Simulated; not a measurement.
# AlN (P6_3mc): Be_Al, q = +1, part 2 of 2

Wanted: the geometry of Be_Al at charge +1 in AlN (P6_3mc), and the states that it brings. We take a cell of 72 host atoms with 1 Al taken out and 1 Be put in.

Plane-wave PAW DFT, r2SCAN; relaxation and single points of a defect supercell at fixed charge in a uniform background.

So far: Starting point; Relaxation, r2SCAN.

### Step 3. Single point

Level of this step: plane-wave PAW DFT, r2SCAN; single point of a charged defect supercell on the structure relaxed with r2SCAN; PAW set soft_1.

Defect states can disperse in a cell of this size, so the energy is taken again at a 2×2×2 shifted mesh, on the relaxed structure. This run also reports how far each state near the gap is spread, and the spin density at the nuclei.

The sampling is now a 2×2×2 shifted mesh.

qp1_M2.point/input.yaml reads:

```yaml
crystal:
  checkpoint: "../qp1_M2.relax.run"
  host: checkpoint
total_charge: 1
basis:
  ecutwfc: 500
  xc_grid: 2
hamiltonian:
  xc: r2scan
  pseudopotentials: { kind: paw, paw: { folder: soft_1 } }
kpoints:
  mp_grid: { grid: [2, 2, 2], shift: [0.5, 0.5, 0.5] }
magnetization:
  spin_polarized: true
  initial_magnetization: 2
  spin_locking: { lock_magnetization: hard }
scf:
  occupations: { method: fermi_dirac, width: 0.01 }
  max_iter: 60
output:
  forces: true
  eigenvalues: true
  charged_corrections:
    epsilon: [4.49, 4.49, 4.72]
    static_epsilon: [8.15, 8.15, 9.65]
    defect_position: [0.444444, 0.555556, 0.499602]
  eigenstates: { localisation: true }
  populations: true
  efg: {}
checkpoint:
  read: "../qp1_M2.relax.run"
  write: "../qp1_M2.point.run"
  compress: false
  write_wavefunctions: false
  write_every: 100000
```

On the command line:

```console
$ dft run input.yaml --threads 4 --pin off --max-ram 7536MiB --backend cpu --events-out ev --progress --plain --runs-dir out
```

Numbers of over 12 decimals in the logs are rounded to 6 here.

Output:

```text
[...]
crystal.checkpoint: the structure is that of <dir>, a `relax` run, at its step 10: its result, under r2scan at a charge of 1 e; 72 atoms read, 0 with a starting moment; crystal.structure_sha256 for this input is
[...]
Crystal: 72 atoms, lattice volume = 748.907 Å³
Basis set: ecut = 500 eV, 18913 PW (Γ), exchange–correlation on 144×144×150 points (8 copies of the dense FFT grid, shifted against one another)
Bands: 216, of which v1, the nominal top of the filled ones, is band 143 counted from 1 (142 counted from 0)
Symmetry: 1 space group operations
[...]
k-points: 4 of 8 (time reversal used)
[...]
Stability of the state it starts from, as read at its close in the collinear treatment: not read, because the mixer in use, unlike msr1, does not test its closes by its own steps (another_mixer); its run was given moments
Starting moments: Σ|m| = 2 μB on 72 of 72 sites; this step starts from the density that it was given
[...]
SCF iter  10: F=-32981.531459 eV  HF=-32981.531459 eV  |F-HF|=3.53e-9  |Δ(HF+E_count)|=   6.12e-8  Δρ=1.03e-6 (↑1.03e-6 ↓1.02e-6)  dr2=2.13e-8  dr2_τ=2.82e-10  dr2_m=5.72e-10  M=2.000 μB ∫|m|=2.231 μB  ethr=3.50e-11  ⟨swp⟩=7.2  Hψ=6035  notcnv=0
SCF 1 converged in 10 iterations: F = -32981.531459 eV  dr2 = 2.13e-8
[...]
this state was not tested for a lower state beside it, because the mixer in use, unlike msr1, does not test its closes by its own steps (another_mixer; see scf.mixing.algorithm and scf.lower_state_search)
SCF converged after 10 iterations
Magnetization: 2.0000 μB (144.0000 up, 142.0000 down)
Absolute magnetization: 2.2346 μB (∫|ρ↑−ρ↓|, with the PAW one-centre terms)
[...]
Per-site moments (μB) at R_I (Å): [(8.785554081643462e-5, 0.777456), (0.000268322, 0.777447), (0.017741, 0.770519), [... 69 left out ...]
Free energy (F): -32981.531459 eV
[...]
Internal energy: -32981.526933 eV  (E = F + TS)
E sigma→0 (E₀):  -32981.529196 eV
Entropy (-TS):   -0.004526 eV (-0.063 meV/atom)
Fermi energy:    6.587054 (↑ 9.447104, ↓ 6.585973) eV
[...]
--- Forces (eV/Å), atoms counted from 1 ---
  atom   1  Al     0.04271544     0.00341533    -0.00063955
  atom   2  Al     0.01995908     0.09445688    -0.00588265
  [... 6 atoms left out ...]
  atom   9  Al     0.02677451     0.01914040     0.02176004
  [... 1 atom left out ...]
  atom  11  N      0.00284762    -0.09215240     0.02005231
  [... 1 atom left out ...]
  atom  13  Al     0.03697917     0.00482453    -0.01424320
  [... 20 atoms left out ...]
  atom  34  Be    -0.01727171     0.08338027    -0.03691734
  atom  35  N      0.05445803    -0.05663199     0.02119430
  [... 1 atom left out ...]
  atom  37  Al     0.02014029    -0.01123082     0.00016016
  [... 2 atoms left out ...]
  atom  40  N     -0.03820480    -0.00593177     0.00483577
  atom  41  Al     0.00810728    -0.01095218    -0.01677166
  [... 1 atom left out ...]
  atom  43  N      0.03595924    -0.03931401     0.05675504
  [... 1 atom left out ...]
  atom  45  Al    -0.00615411    -0.01618030    -0.02501397
  [... 27 atoms left out ...]
  max |Σ_I F_I| component: 2.86e-2 eV/Å
--- PAW observables at the nuclei: V_zz in 10²¹ V/m², potentials from the cell's mean, atoms counted from 1 ---
  [... 16 lines on atoms farther from the defect left out ...]
  atom   9  Al V_zz =    +0.446714   η = 0.6071   by run symmetry: allowed
            electrostatic potential = -1230.665538 V   contact ρ = 10108.145175 e/Å³   contact ρ_s (e/Å³): all electrons -0.061570, valence -0.062793
  [... 2 lines on atoms farther from the defect left out ...]
  atom  11  N  V_zz =    +0.465577   η = 0.7672   by run symmetry: allowed
[...]
atom  13  Al V_zz =    +0.806507   η = 0.1809   by run symmetry: allowed
[...]
atom  34  Be V_zz =    +1.201227   η = 0.0864   by run symmetry: allowed
[...]
atom  35  N  V_zz =   +10.544670   η = 0.0577   by run symmetry: allowed
[...]
atom  37  Al V_zz =    +0.886379   η = 0.2275   by run symmetry: allowed
[...]
atom  40  N  V_zz =    -0.932711   η = 0.9958   by run symmetry: allowed
[...]
atom  41  Al V_zz =    -0.357224   η = 0.8403   by run symmetry: allowed
[...]
atom  43  N  V_zz =    +0.505449   η = 0.9851   by run symmetry: allowed
[...]
atom  45  Al V_zz =    +0.777513   η = 0.1053   by run symmetry: allowed
[...]
F Makov-Payne    = n/a  (the rows are of the electrons' constant alone; dft place-levels tells what screens the charge)
[...]
--- Band table (eV; the first three rows and the last of 8) ---
[...]
[... further k-points left out ...]
--- Löwdin populations: 72 sites ---
  site symbol       q [e]    m [muB]
     0     Al      1.8554    -0.0036
     1     Al      1.8654    -0.0065
  [... 6 atoms left out ...]
     8     Al      1.8702    -0.0064
  [... 1 atom left out ...]
    10      N      6.1712     0.0987
  [... 1 atom left out ...]
    12     Al      1.8771    -0.0055
  [... 20 atoms left out ...]
    33     Be      0.4173    -0.0076
    34      N      5.7706     0.8198
  [... 1 atom left out ...]
    36     Al      1.8689    -0.0070
  [... 2 atoms left out ...]
    39      N      6.1728     0.0965
    40     Al      1.8701    -0.0062
  [... 1 atom left out ...]
    42      N      6.1696     0.0945
  [... 1 atom left out ...]
    44     Al      1.8765    -0.0051
  [... 27 atoms left out ...]
  spilling = 0.008781 (of n_electrons = 286.000000)
```

Run time: 3.5 min. Hardware: 4 threads of Intel Xeon Platinum 8259CL at 2.50GHz (Skylake/Cascade Lake), shared host; peak memory 4.6 GiB; 13 min of CPU time.

Under r2SCAN at a 2×2×2 shifted mesh the largest force component on this structure is 0.09 eV/Å.

From eigenstates.tsv, first k-point; energies on the run's zero. The participation number counts the atoms that a state is spread over, of 72; bands count from 0.

| spin | band | energy (eV) | occupation | participation | largest share on | share |
| --- | --- | --- | --- | --- | --- | --- |
| down | 136 | 6.150 | 1.00 | 39.3 | N40 | 0.06 |
| down | 137 | 6.216 | 1.00 | 38.4 | N16 | 0.05 |
| down | 138 | 6.270 | 1.00 | 39.6 | N43 | 0.06 |
| down | 139 | 6.372 | 1.00 | 43.0 | N23 | 0.04 |
| down | 140 | 6.456 | 1.00 | 39.1 | N28 | 0.04 |
| down | 141 | 6.517 | 1.00 | 34.1 | N43 | 0.06 |
| down | 142 | 6.624 | 0.02 | 39.9 | N11 | 0.06 |
| down | 143 | 7.737 | 0.00 | 2.8 | N35 | 0.59 |
| down | 144 | 12.751 | 0.00 | 65.2 | Be34 | 0.04 |
| down | 145 | 12.821 | 0.00 | 67.3 | Al30 | 0.02 |
| down | 146 | 12.942 | 0.00 | 68.9 | N4 | 0.02 |
| up | 138 | 6.184 | 1.00 | 44.3 | N44 | 0.04 |
| up | 139 | 6.206 | 1.00 | 42.2 | N43 | 0.05 |
| up | 140 | 6.368 | 1.00 | 41.7 | N39 | 0.04 |
| up | 141 | 6.379 | 1.00 | 43.4 | N7 | 0.04 |
| up | 142 | 6.412 | 1.00 | 35.9 | N43 | 0.05 |
| up | 143 | 6.521 | 1.00 | 45.2 | N11 | 0.04 |
| up | 144 | 12.736 | 0.00 | 63.4 | Be34 | 0.04 |
| up | 145 | 12.811 | 0.00 | 67.4 | Al30 | 0.02 |
| up | 146 | 12.900 | 0.00 | 69.3 | N4 | 0.02 |
| up | 147 | 12.989 | 0.00 | 61.1 | Be34 | 0.04 |
| up | 148 | 13.072 | 0.00 | 61.7 | Al54 | 0.03 |

Valence electrons by atom (Löwdin), nearest atoms first, with the excess over far atoms of the same element, which can also hold differences between inequivalent host sites (the log counts sites from 0):

| atom | distance from the centre (Å) | electrons | excess |
| --- | --- | --- | --- |
| Be34 | 0.38 | 0.417 | - |
| N11 | 1.81 | 6.171 | 0.121 |
| N43 | 1.81 | 6.170 | 0.119 |
| N40 | 1.83 | 6.173 | 0.122 |
| N35 | 2.10 | 5.771 | -0.280 |
| Al37 | 3.02 | 1.869 | 0.013 |
| Al41 | 3.02 | 1.870 | 0.014 |
| Al9 | 3.02 | 1.870 | 0.014 |

The largest moments in the atoms' spheres: N35 0.55, N11 0.07, N40 0.07, N43 0.06, N27 0.06, N59 0.05 μB.

Contact couplings A = (2/3) μ0 ge μB gN μN ρs / (2S h), for each element's most abundant magnetic isotope:

| atom | isotope | distance from the centre (Å) | contact spin density (e/Å³) | A (MHz) |
| --- | --- | --- | --- | --- |
| N35 | 14N | 2.10 | 0.743 | 17.8 |
| Al26 | 27Al | 3.15 | -0.185 | -15.9 |
| Al58 | 27Al | 3.15 | -0.184 | -15.9 |
| Al33 | 27Al | 3.12 | -0.181 | -15.7 |
| Al9 | 27Al | 3.02 | -0.0616 | -5.3 |
| Al41 | 27Al | 3.02 | -0.0584 | -5.0 |
| Al2 | 27Al | 3.08 | -0.0580 | -5.0 |
| Al66 | 27Al | 3.08 | -0.0531 | -4.6 |
| Al13 | 27Al | 3.05 | -0.0524 | -4.5 |
| Al45 | 27Al | 3.05 | -0.0484 | -4.2 |

From the caveats of place-levels on the r2SCAN run of this state at a 2×2×2 shifted mesh, each cut to its opening words:

- charge +1 (2 μB): it parts from the run at its places by a charge that spreads by about 3.9 Å along one vector (1.7 Å or more is wide), by its potential at epsilon [4.49, 4.49, [...]
- charge +1 (2 μB): a band-filling correction moves a carrier to the host's band edge, which changes its energy by -0.327 eV
- charge +1 (2 μB): flagged: stability check not made

### Step 4. Outcome

- charge: +1
- total moment: 2.00 μB, locked in the input
- energy gained in the first finished relaxation of this state as set up: 2.22 eV, from the randomly displaced start
- largest displacement from the ideal sites: 0.38 Å
- neighbours of Be34: N 1.71, N 1.72, N 1.72, N 2.47, Al 2.80, Al 2.80, Al 2.85, Al 2.85 Å
- move of Be34 off its site: 0.38 Å
- states at the filling edge: filled in part
- largest moment in an atom's sphere: 0.55 μB on N35

**Reading.** At charge +1 the cell relaxes by 2.22 eV from its start (a figure that depends in part on that start) in its first finished relaxation; after the last one (r2SCAN) atoms stand up to 0.38 Å from the ideal sites. place-levels (r2SCAN) holds charge +1 at 2 μB (lowest) and 0 μB (0.11 eV over the lowest), and puts (+1/0) at -0.08 eV (with band filling) above the valence top, with a gap of 4.88 eV. The energy fell by 2.222 eV from the randomly displaced start; against the sites as typed, Be34 ends farthest off, by 0.38 Å, once the mean shift is taken out. Against a neutral run at the same places, place-levels reads the difference in charge as wide (3.88 Å where it is widest against the cell, wide from 1.72 Å); the carrier so read can be that of either run. Under r2SCAN at a 2×2×2 shifted mesh, some levels at the filling edge are filled in part, under a smearing of 0.01 eV. Under r2SCAN at a 2×2×2 shifted mesh, the place-levels run that reads this state adds a band-filling term of -0.33 eV, which it does where it finds carriers beyond a band edge of the host. Keep in mind: r2SCAN makes the gap too small and tends to spread out bound carriers.

[Logs are printed without paths, hosts, clocks, repeated set-up lines and the standing remarks that a program may print on its own settings, such as how far it seeks lower states.]

[Hosts, paths, dates, database ids (printed as entryN), source tags and the programs' standing remarks are cut or masked in the printed files.]

[A defect's name tells the site on which it was built; relaxed atoms can leave that site.]

[For some hosts the program warned that the k-mesh of the response run may be too coarse for force constants and the static dielectric constant; such warnings are not shown here.]
